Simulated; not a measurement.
**Is Ga (Cmce) a stable metal?**

Question: is the lattice of Ga (Cmce) stable, and if so, what are its coupling constant and resistivity?

Method: DFT PBE, scalar-relativistic, plane waves, PAW.

**1. The starting structure**

It takes space group Cmce (No. 64, orthorhombic). Conventional cell: a = 4.523 Å, b = 7.661 Å, c = 4.524 Å, α = 90.00°, β = 90.00°, γ = 90.00°. Nearest to Ga lie 5 Ga at 2.48 to 2.73 Å.

**2. Relaxation**

The structure is brought to rest under this functional.

input.yaml reads:

```yaml
crystal:
  lattice:
    - [2.2615, -3.8305, 0.0]
    - [2.2615, 3.8305, 0.0]
    - [0.0, 0.0, 4.524]
  atoms:
    - { symbol: Ga, position: [0.8451, 0.1549, 0.081] }
    - { symbol: Ga, position: [0.6549, 0.3451, 0.581] }
    - { symbol: Ga, position: [0.1549, 0.8451, 0.919] }
    - { symbol: Ga, position: [0.3451, 0.6549, 0.419] }
kpoints:
  mp_grid: { grid: [8, 8, 6] }
hamiltonian:
  xc: pbe
scf:
  occupations: { method: gaussian, width: 0.1 }
output:
  forces: true
  stress: true
  eigenvalues: true
  write_density: true
  write_potential: true
  elf: true
  volumetric_format: npy
relax:
  adjacent_minimum: "off"
  f_tol: 0.005
  max_steps: 80
  cell: { stress_tol: 0.05 }
```

The run is started by

```
dft run input.yaml --threads 8 --pin off --max-ram 16384MiB --backend cpu --events-out ev --progress --plain --runs-dir out
```

Numbers of over 12 decimals in the logs are rounded to 6 here.

The program printed:

```text
Engine: dft, x86_64-unknown-linux-gnu
Pseudopotentials: kind: paw
Pseudopotential: Ga, paw, valence charge 13, recommended cutoff 420 eV (normal), Ga.paw
Functional definition: PBE
  parameter kappa = 0.804
  parameter beta = 0.066725
  exchange = pbe_x(kappa = kappa, mu = beta*pi^2/3)
  correlation = pbe_c(beta = beta)
Crystal: 4 atoms, lattice volume = 78.380 Å³
Basis set: ecut = 420 eV, 1517 PW (Γ), exchange–correlation on 60×60×64 points (8 copies of the dense FFT grid, shifted against one another)
Bands: 32, of which v1, the nominal top of the filled ones, is band 26 counted from 1 (25 counted from 0)
Symmetry: 8 space group operations
Space group: Cmce (ITA 64), of the structure as read, at distance tolerance 4.3e-5 Å
k-points: 84 of 384
Non-local potential: Ga, projectors of the file, l = 0: 2, l = 1: 2, l = 2: 3, l = 3: 1
PAW form: soft (Blöchl's): semilocal exchange-correlation on the pseudo side does not see the compensation charge
PAW one-centre angular grid: Ga, 590 points (default); XC on 64 Gauss nodes
Initial density: superposition of atomic densities (neutral atoms: chi_scale 0, normalization atom), corrected by the library's trained network
Initial wavefunctions: pseudopotential atomic-orbital guess
Functional: x = pbe(κ = 0.804, μ = 0.219515), c = pbe(β = 0.066725)
SCF iter   1: F=—  HF=-15132.056018 eV  |F-HF|=—  |Δ(HF+E_count)|=         —  Δρ=1.43e-3  dr2=1.98e-3  ethr=1.77e-3  ⟨swp⟩=5.5  Hψ=10259  notcnv=0
preconditioner: auto → Kerker (q_TF=auto, 2.548 Å⁻¹)  [metal: Δε(μ)=0.009 eV  Ē_g=16.125 eV  σ=0.100 eV  W_gap=0.05  n_scr=20 (ndim 8)  ℏωp=30.2 eV  f_vac=0.006  D(μ)=1.38/eV (n_scr^D=8)]
SCF iter   2: F=—  HF=-15132.053675 eV  |F-HF|=—  |Δ(HF+E_count)|=   2.34e-3  Δρ=9.79e-4  dr2=9.37e-4  ethr=3.81e-6  ⟨swp⟩=2.0  Hψ=5087  notcnv=0
SCF iter   3: F=—  HF=-15132.053472 eV  |F-HF|=—  |Δ(HF+E_count)|=   2.04e-4  Δρ=5.42e-4  dr2=4.25e-4  ethr=1.80e-6  ⟨swp⟩=2.0  Hψ=4258  notcnv=0
SCF iter   4: F=—  HF=-15132.053455 eV  |F-HF|=—  |Δ(HF+E_count)|=   1.71e-5  Δρ=3.09e-4  dr2=1.13e-4  ethr=8.18e-7  ⟨swp⟩=2.1  Hψ=3188  notcnv=0
SCF iter   5: F=—  HF=-15132.053445 eV  |F-HF|=—  |Δ(HF+E_count)|=   9.84e-6  Δρ=2.02e-4  dr2=2.10e-5  ethr=2.18e-7  ⟨swp⟩=2.0  Hψ=3055  notcnv=0
SCF iter   6: F=—  HF=-15132.053444 eV  |F-HF|=—  |Δ(HF+E_count)|=   1.01e-6  Δρ=1.57e-5  dr2=3.10e-7  ethr=4.03e-8  ⟨swp⟩=2.0  Hψ=4760  notcnv=0
SCF iter   7: F=—  HF=-15132.053444 eV  |F-HF|=—  |Δ(HF+E_count)|=   2.02e-7  Δρ=2.02e-5  dr2=1.62e-7  ethr=1.92e-10  ⟨swp⟩=10.8  Hψ=20400  notcnv=0
SCF iter   8: F=-15132.053444 eV  HF=-15132.053444 eV  |F-HF|=4.44e-8  |Δ(HF+E_count)|=   4.99e-8  Δρ=7.59e-6  dr2=2.52e-8  ethr=1.92e-10  ⟨swp⟩=7.0  Hψ=16083  notcnv=0
SCF 1 converged in 8 iterations: F = -15132.053444 eV  dr2 = 2.52e-8
  greatest PAW one-centre occupation: 0.994 electrons in one spin orbital (limit 2), on the Ga atom at site 3 (counted from 0), in its partial waves of l = 2
relax step   1: F+E_penalty+E_count = -15132.05344384 eV  Δ(F+E_penalty+E_count) = +0.000e0 eV  max|allowed force component| = 9.123e-2 eV/Å  Δτ_max = 0.0000 Å  P = +1.933 GPa  Ω = 78.380 Å³  (8 SCF iters, dr2 threshold 1.00e-7 eV, accepted)
Crystal: 4 atoms, lattice volume = 80.607 Å³
Basis set: ecut = 420 eV, 1581 PW (Γ), exchange–correlation on 60×60×64 points (8 copies of the dense FFT grid, shifted against one another)
Initial density: handed on by an earlier stage of this run
Initial wavefunctions: those handed on with the density
iter 1 solved again at ethr=1.71e-6 eV; its pass at ethr=3.10e-3 eV (dr2=8.90e-4 eV) is discarded
SCF iter   1: F=—  HF=-15132.070635 eV  |F-HF|=—  |Δ(HF+E_count)|=         —  Δρ=1.15e-3  dr2=9.24e-4  ethr=1.71e-6  ⟨swp⟩=2.1  Hψ=14577  notcnv=0
preconditioner: auto → Kerker (q_TF=auto, 2.536 Å⁻¹)  [metal: Δε(μ)=0.026 eV  Ē_g=16.028 eV  σ=0.100 eV  W_gap=0.15  n_scr=20 (ndim 8)  ℏωp=29.8 eV  f_vac=0.007  D(μ)=1.28/eV (n_scr^D=8)]
SCF iter   2: F=—  HF=-15132.070506 eV  |F-HF|=—  |Δ(HF+E_count)|=   1.29e-4  Δρ=7.12e-4  dr2=3.31e-4  ethr=1.71e-6  ⟨swp⟩=2.0  Hψ=4625  notcnv=0
SCF iter   3: F=—  HF=-15132.070519 eV  |F-HF|=—  |Δ(HF+E_count)|=   1.31e-5  Δρ=3.01e-4  dr2=6.37e-5  ethr=6.36e-7  ⟨swp⟩=2.0  Hψ=4388  notcnv=0
SCF iter   4: F=—  HF=-15132.070492 eV  |F-HF|=—  |Δ(HF+E_count)|=   2.73e-5  Δρ=7.28e-5  dr2=5.30e-6  ethr=1.23e-7  ⟨swp⟩=2.0  Hψ=4851  notcnv=0
SCF iter   5: F=—  HF=-15132.070494 eV  |F-HF|=—  |Δ(HF+E_count)|=   2.42e-6  Δρ=1.94e-5  dr2=5.98e-7  ethr=1.02e-8  ⟨swp⟩=2.0  Hψ=3202  notcnv=0
SCF iter   6: F=-15132.070494 eV  HF=-15132.070494 eV  |F-HF|=4.71e-9  |Δ(HF+E_count)|=   2.28e-7  Δρ=9.20e-6  dr2=1.24e-7  ethr=7.69e-10  ⟨swp⟩=8.2  Hψ=17146  notcnv=0
SCF 2 converged in 6 iterations: F = -15132.070494 eV  dr2 = 1.24e-7
relax step   2: F+E_penalty+E_count = -15132.07049418 eV  Δ(F+E_penalty+E_count) = -1.705e-2 eV  max|allowed force component| = 6.281e-2 eV/Å  Δτ_max = 0.0039 Å  P = +0.404 GPa  Ω = 80.607 Å³  energy of the carried Pulay correction = -6.469e-4 eV  (6 SCF iters, dr2 threshold 4.00e-7 eV, accepted)
Crystal: 4 atoms, lattice volume = 81.280 Å³
Basis set: ecut = 420 eV, 1589 PW (Γ), exchange–correlation on 60×60×64 points (8 copies of the dense FFT grid, shifted against one another)
iter 1 solved again at ethr=4.96e-7 eV; its pass at ethr=3.10e-3 eV (dr2=2.58e-4 eV) is discarded
SCF iter   1: F=—  HF=-15132.072723 eV  |F-HF|=—  |Δ(HF+E_count)|=         —  Δρ=5.51e-4  dr2=2.34e-4  ethr=4.96e-7  ⟨swp⟩=3.4  Hψ=14979  notcnv=0
preconditioner: auto → Kerker (q_TF=auto, 2.533 Å⁻¹)  [metal: Δε(μ)=0.006 eV  Ē_g=15.984 eV  σ=0.100 eV  W_gap=0.04  n_scr=20 (ndim 8)  ℏωp=29.7 eV  f_vac=0.007  D(μ)=1.17/eV (n_scr^D=6)]
SCF iter   2: F=—  HF=-15132.072701 eV  |F-HF|=—  |Δ(HF+E_count)|=   2.26e-5  Δρ=3.34e-4  dr2=8.96e-5  ethr=4.50e-7  ⟨swp⟩=1.7  Hψ=4093  notcnv=0
SCF iter   3: F=—  HF=-15132.072696 eV  |F-HF|=—  |Δ(HF+E_count)|=   4.39e-6  Δρ=1.17e-4  dr2=9.25e-6  ethr=1.72e-7  ⟨swp⟩=2.0  Hψ=4864  notcnv=0
SCF iter   4: F=—  HF=-15132.072689 eV  |F-HF|=—  |Δ(HF+E_count)|=   7.08e-6  Δρ=4.18e-5  dr2=9.69e-7  ethr=1.78e-8  ⟨swp⟩=2.0  Hψ=4863  notcnv=0
SCF iter   5: F=-15132.072690 eV  HF=-15132.072690 eV  |F-HF|=1.94e-8  |Δ(HF+E_count)|=   2.94e-7  Δρ=8.76e-6  dr2=8.43e-8  ethr=7.69e-10  ⟨swp⟩=9.8  Hψ=20064  notcnv=0
SCF 3 converged in 5 iterations: F = -15132.072690 eV  dr2 = 8.43e-8
  greatest PAW one-centre occupation: 0.994 electrons in one spin orbital (limit 2), on the Ga atom at site 2 (counted from 0), in its partial waves of l = 2
relax step   3: F+E_penalty+E_count = -15132.07268959 eV  Δ(F+E_penalty+E_count) = -2.195e-3 eV  max|allowed force component| = 4.432e-3 eV/Å  Δτ_max = 0.0042 Å  P = +0.019 GPa  Ω = 81.280 Å³  energy of the carried Pulay correction = -8.387e-4 eV  (5 SCF iters, dr2 threshold 4.00e-7 eV, accepted)
[...]
relax step   4: F+E_penalty+E_count = -15132.07348387 eV  Δ(F+E_penalty+E_count) = -7.943e-4 eV  max|allowed force component| = 2.928e-3 eV/Å  Δτ_max = 0.0015 Å  P = -0.019 GPa  Ω = 81.402 Å³  energy of the carried Pulay correction = -8.735e-4 eV  (5 SCF iters, dr2 threshold 1.17e-7 eV, accepted)
Basis set: ecut = 420 eV, 1597 PW (Γ), exchange–correlation on 64×64×64 points (8 copies of the dense FFT grid, shifted against one another)
Initial wavefunctions: pseudopotential atomic-orbital guess (no wavefunctions were taken with the density)
iter 1 solved again at ethr=2.77e-7 eV; its pass at ethr=3.10e-3 eV (dr2=1.44e-4 eV) is discarded
SCF iter   1: F=—  HF=-15132.069401 eV  |F-HF|=—  |Δ(HF+E_count)|=         —  Δρ=7.69e-4  dr2=1.19e-5  ethr=2.77e-7  ⟨swp⟩=2.4  Hψ=15397  notcnv=0
preconditioner: auto → Kerker (q_TF=auto, 2.532 Å⁻¹)  [metal: Δε(μ)=0.015 eV  Ē_g=15.976 eV  σ=0.100 eV  W_gap=0.08  n_scr=20 (ndim 8)  ℏωp=29.7 eV  f_vac=0.006  D(μ)=1.16/eV (n_scr^D=6)]
SCF iter   2: F=—  HF=-15132.073064 eV  |F-HF|=—  |Δ(HF+E_count)|=   3.66e-3  Δρ=3.92e-4  dr2=3.29e-6  ethr=2.29e-8  ⟨swp⟩=2.8  Hψ=4590  notcnv=0
SCF iter   3: F=—  HF=-15132.074287 eV  |F-HF|=—  |Δ(HF+E_count)|=   1.22e-3  Δρ=3.79e-5  dr2=7.42e-8  ethr=6.33e-9  ⟨swp⟩=3.0  Hψ=4928  notcnv=0
SCF iter   4: F=—  HF=-15132.074298 eV  |F-HF|=—  |Δ(HF+E_count)|=   1.09e-5  Δρ=6.21e-6  dr2=2.56e-8  ethr=1.43e-10  ⟨swp⟩=2.0  Hψ=4881  notcnv=0
SCF iter   5: F=—  HF=-15132.074298 eV  |F-HF|=—  |Δ(HF+E_count)|=   3.40e-9  Δρ=2.46e-6  dr2=7.35e-9  ethr=4.91e-11  ⟨swp⟩=2.0  Hψ=4411  notcnv=0
SCF iter   6: F=—  HF=-15132.074298 eV  |F-HF|=—  |Δ(HF+E_count)|=   2.11e-9  Δρ=1.11e-6  dr2=1.62e-9  ethr=1.41e-11  ⟨swp⟩=2.4  Hψ=3901  notcnv=0
SCF iter   7: F=—  HF=-15132.074298 eV  |F-HF|=—  |Δ(HF+E_count)|=   2.89e-9  Δρ=5.13e-7  dr2=4.59e-10  ethr=3.11e-12  ⟨swp⟩=1.9  Hψ=2860  notcnv=0
SCF iter   8: F=—  HF=-15132.074298 eV  |F-HF|=—  |Δ(HF+E_count)|=  9.46e-11  Δρ=2.11e-7  dr2=7.92e-11  ethr=1.00e-12  ⟨swp⟩=2.0  Hψ=3130  notcnv=0
SCF iter   9: F=-15132.074298 eV  HF=-15132.074298 eV  |F-HF|=0.00e0  |Δ(HF+E_count)|=  1.46e-11  Δρ=5.86e-8  dr2=6.56e-12  ethr=1.00e-12  ⟨swp⟩=5.1  Hψ=10200  notcnv=0
SCF 5 converged in 9 iterations: F = -15132.074298 eV  dr2 = 6.56e-12
relax step   5: F+E_penalty+E_count = -15132.07429801 eV  Δ(F+E_penalty+E_count) = -8.141e-4 eV  max|allowed force component| = 2.988e-3 eV/Å  Δτ_max = 0.0000 Å  P = -0.024 GPa  Ω = 81.402 Å³  stress off target by 4.25e-2 GPa  SCF on the basis re-selected at this cell (its energy is not comparable with the rows above)  (9 SCF iters)
basis re-selected at this cell: Δ(F+E_penalty+E_count) = -8.141e-4 eV, ΔP = -0.005 GPa vs the last step (what re-selecting the basis moved, of the pressure what is left beyond the Pulay correction that the steps carried, after the strain that the cell walked since its last selection, with what the two solves' SCF thresholds leave and, on support functions, any second-order correction that the steps lacked; it is no measure of the basis error at this ecutwfc). The dense FFT grid was sized anew with the basis: this SCF ran on 32×32×32 points, the steps before it on 30×30×32, so part of this shift can come from that change (see relax.cell in the input reference). [rest of the remark cut]
SCF converged after 9 iterations
Free energy (F): -15132.074298 eV
Harris-Foulkes:  -15132.074298 eV  (|F-HF|=0.00e0)
Internal energy: -15132.068475 eV  (E = F + TS)
E sigma→0 (E₀):  -15132.071386 eV
Entropy (-TS):   -0.005823 eV (-1.456 meV/atom)
Fermi energy:    8.565599 eV
--- Per-component energies (eV) ---
  E_band       = -201.530823
  E_kinetic    = 459.769938
  E_local      = -7696.621505  (includes V_loc(G=0)·N_el)
  E_nonlocal   = 1690.425573
  E_hartree    = 3602.476440
  E_xc         = -276.769006
  E_vxc        = -231.942526  (∫ρ·V_xc dr)
  E_paw        = -7945.385416  (= ΣΔE_a)
  E_vpaw       = -1628.114827  (= ΣTr[D̂ρ^β])
  E_aug_tail   = -0.000463  (compensation charges beyond the density's cutoff)
  E_ewald      = -4965.964035
  E_smearing   = -0.005823  (= −TS)
  E_closure    = 0.000000  (closes the sum)
  Σ components = -15132.074298   (vs F -15132.074298, Δ=0.00e0)
--- Forces (eV/Å), atoms counted from 1 ---
  atom   1  Ga     0.00000000    -0.00298752    -0.00022607
  atom   2  Ga    -0.00000000     0.00298752    -0.00022607
  atom   3  Ga     0.00000000     0.00298752     0.00022607
  atom   4  Ga     0.00000000    -0.00298752     0.00022607
  max |Σ_I F_I| component: 2.78e-17 eV/Å
--- Stress (GPa, compression-positive) ---
        0.001520       0.000000       0.000000
        0.000000      -0.031756      -0.000000
        0.000000      -0.000000      -0.042468
  P = ⅓ Tr σ = -0.0242 GPa (-0.242 kbar)
--- Band table (eV; the first three rows and the last of 84) ---
  k-point 0: bands = [... 22 lower, 5.1096, 6.4094, 6.8203, 7.8581, 9.3924, 9.4097, 9.5518, 13.3816, ... 2 higher]
  k-point 1: bands = [... 22 lower, 6.5955, 6.7190, 7.0294, 7.9927, 9.1621, 9.6005, 10.0448, 12.2345, ... 2 higher]
  k-point 2: bands = [... 22 lower, 7.1485, 7.6350, 8.0194, 8.3207, 9.0254, 9.4043, 10.0136, 11.9239, ... 2 higher]
  k-point 83: bands = [... 22 lower, 3.3382, 3.3382, 7.3309, 7.3309, 7.4548, 7.4548, 15.3069, 15.3069, ... 2 higher]
--- Relaxed structure (4 steps of the walk, 4 accepted, 1 SCFs on fresh bases) ---
  F+E_penalty+E_count = -15132.07429801 eV   max|allowed force component| = 2.988e-3 eV/Å   (the final SCF, on the basis selected at the relaxed cell)
  cell:  # Å, volume = 81.4024 Å³
    - [2.321579, -3.885714, 0]
    - [2.321579, 3.885714, 0]
    - [0, 0, 4.511834]
  atoms:
    - { symbol: Ga, position: [0.844183, 0.155817, 0.082217] }
    - { symbol: Ga, position: [0.655817, 0.344183, 0.582217] }
    - { symbol: Ga, position: [0.155817, 0.844183, 0.917783] }
    - { symbol: Ga, position: [0.344183, 0.655817, 0.417783] }
```

Run time: 8.9 s. Hardware: 8 threads of Intel Xeon Platinum 8259CL at 2.50GHz (Skylake/Cascade Lake), shared host; peak memory 0.66 GiB; 63 s of CPU time.

Step by step:

```csv
step,energy less that of the first step (eV),largest force component (eV/Å),pressure (GPa),volume (Å³)
1,0.0000,0.0912,1.93,78.38
2,-0.0171,0.0628,0.40,80.61
3,-0.0192,0.0044,0.02,81.28
4,-0.0200,0.0029,-0.02,81.40
5*,-0.0209,0.0030,-0.02,81.40
```

Relaxation steps marked * repeat the geometry before them on a plane-wave basis chosen anew for their cell, so energy and pressure can jump there.

The run keeps the 8 symmetry operations that it works with, so distortions that break them were not tested.

```csv
"conventional cell, symmetrised",before,after,change
a (Å),4.523,4.643,+2.7 %
b (Å),7.661,7.771,+1.4 %
c (Å),4.524,4.512,-0.3 %
volume (Å³/atom),19.59,20.35,+3.9 %
```

The relaxed structure:

```xyz
4
Lattice="2.3216 -3.8857 0.0000 2.3216 3.8857 0.0000 0.0000 0.0000 4.5118" Properties=species:S:1:pos:R:3 pbc="T T T"
Ga    2.3216   -2.6748    0.3709
Ga    2.3216   -1.2109    2.6269
Ga    2.3216    2.6748    4.1409
Ga    2.3216    1.2109    1.8850
```

This step gave:

| Quantity | Value |
| --- | --- |
| pressure | -0.02423 GPa |
| volume per atom | 20.35 Å³ |
| metallic on mesh | yes |
| gap on the k-mesh | 0 eV |

Valence density in the bc plane of the conventional cell at fractional x = 0.500, with atoms of Ga within 0.2 Å of it. It is the smooth field of the valence electrons, not physical close to the nuclei.

Ten steps, logarithmic in the rise over the least value, from '_' (0 e/Å³) to '@' (35 e/Å³), each cell a mean:
```
__________::**@@@@==......::----....________
__________::++%%##--..____..........________
__________..::==--..____________..........__
__________........______________..--**++::..
......::......__________________::**@@%%==..
..::==**++::..__________________::++%%%%==..
..::##@@%%==..__________________..::----::..
..::**%%##--..________________..........____
__..::==--....____________........__________
______........__________..==**++::..________
__________....::........::##@@%%--..________
__________..--**++::....::**%%##--..________
```
Columns run along b (7.8 Å), rows up along c (4.5 Å), edges of the conventional cell, whose origin can differ from the input's. Atoms in or near the plane, at fractional coordinates: Ga at (0.66, 0.08), Ga at (0.84, 0.58), Ga at (0.34, 0.92), Ga at (0.16, 0.42).

ELF in the bc plane of the conventional cell at fractional x = 0.500, with atoms of Ga within 0.2 Å of it. It is the smooth field of the valence electrons, not physical close to the nuclei.

Values, 7 rows by 16 columns, each cell a mean:
```
0.06 0.08 0.22 0.29 0.17 0.11 0.11 0.36 0.56 0.35 0.24 0.29 0.41 0.42 0.28 0.14
0.28 0.22 0.28 0.37 0.30 0.20 0.24 0.32 0.37 0.29 0.31 0.40 0.36 0.27 0.27 0.31
0.55 0.37 0.29 0.34 0.44 0.41 0.30 0.19 0.09 0.08 0.21 0.29 0.18 0.13 0.12 0.34
0.50 0.22 0.13 0.14 0.28 0.32 0.15 0.06 0.05 0.14 0.31 0.35 0.23 0.13 0.19 0.45
0.41 0.21 0.13 0.15 0.28 0.27 0.13 0.11 0.20 0.29 0.35 0.43 0.41 0.33 0.34 0.49
0.26 0.29 0.31 0.38 0.42 0.35 0.32 0.43 0.39 0.25 0.14 0.20 0.32 0.29 0.17 0.17
0.07 0.18 0.34 0.39 0.27 0.18 0.24 0.47 0.49 0.19 0.10 0.12 0.27 0.28 0.13 0.05
```
Columns run along b (7.8 Å), rows up along c (4.5 Å), edges of the conventional cell, whose origin can differ from the input's. Atoms in or near the plane, at fractional coordinates: Ga at (0.66, 0.08), Ga at (0.84, 0.58), Ga at (0.34, 0.92), Ga at (0.16, 0.42).

Electrostatic potential energy in the bc plane of the conventional cell at fractional x = 0.500, with atoms of Ga within 0.2 Å of it. With pseudopotentials it is smooth inside the atoms' cores, unlike the true potential.

Ten even steps from '_' (-15 eV) to '@' (12 eV), each cell a mean:
```
@@@@@@@@##::________==##++..__..==##%%@@@@@@
@@@@@@@@##--________++%%%%**++**####%%%%%%@@
@@@@@@@@%%++::____--##@@@@@@%%%%##++----**%%
%%@@%%########****##@@@@@@@@@@%%==______..**
%%##==----**%%%%%%@@@@@@@@@@@@##::________==
##==______::**%%@@@@@@@@@@@@@@##--________++
**..________++%%@@@@@@@@@@@@@@%%**::__..--##
##::______..**%%@@@@@@@@@@%%%%%%##**++**##%%
%%++..__..==##%%@@@@@@@@##==--==**%%%%%%@@@@
@@%%##****######%%%%@@%%==______::**%%@@@@@@
@@@@@@%%%%##==----**%%##::________++%%@@@@@@
@@@@@@@@%%==______..**##::______..++%%@@@@@@
```
Columns run along b (7.8 Å; values clipped at the 3rd and 97th percentile), rows up along c (4.5 Å), edges of the conventional cell, whose origin can differ from the input's. Atoms in or near the plane, at fractional coordinates: Ga at (0.66, 0.08), Ga at (0.84, 0.58), Ga at (0.34, 0.92), Ga at (0.16, 0.42).

The largest force is now 0.0030 eV/Å and the largest stress component 0.042 GPa.

[end of part 1 of 3]

[Logs are printed without paths, hosts, clocks, repeated set-up lines and the standing remarks that a program may print on its own settings, such as how far it seeks lower states.]

[Hosts, paths, dates, database ids (printed as entryN), source tags and the programs' standing remarks are cut or masked in the printed files.]
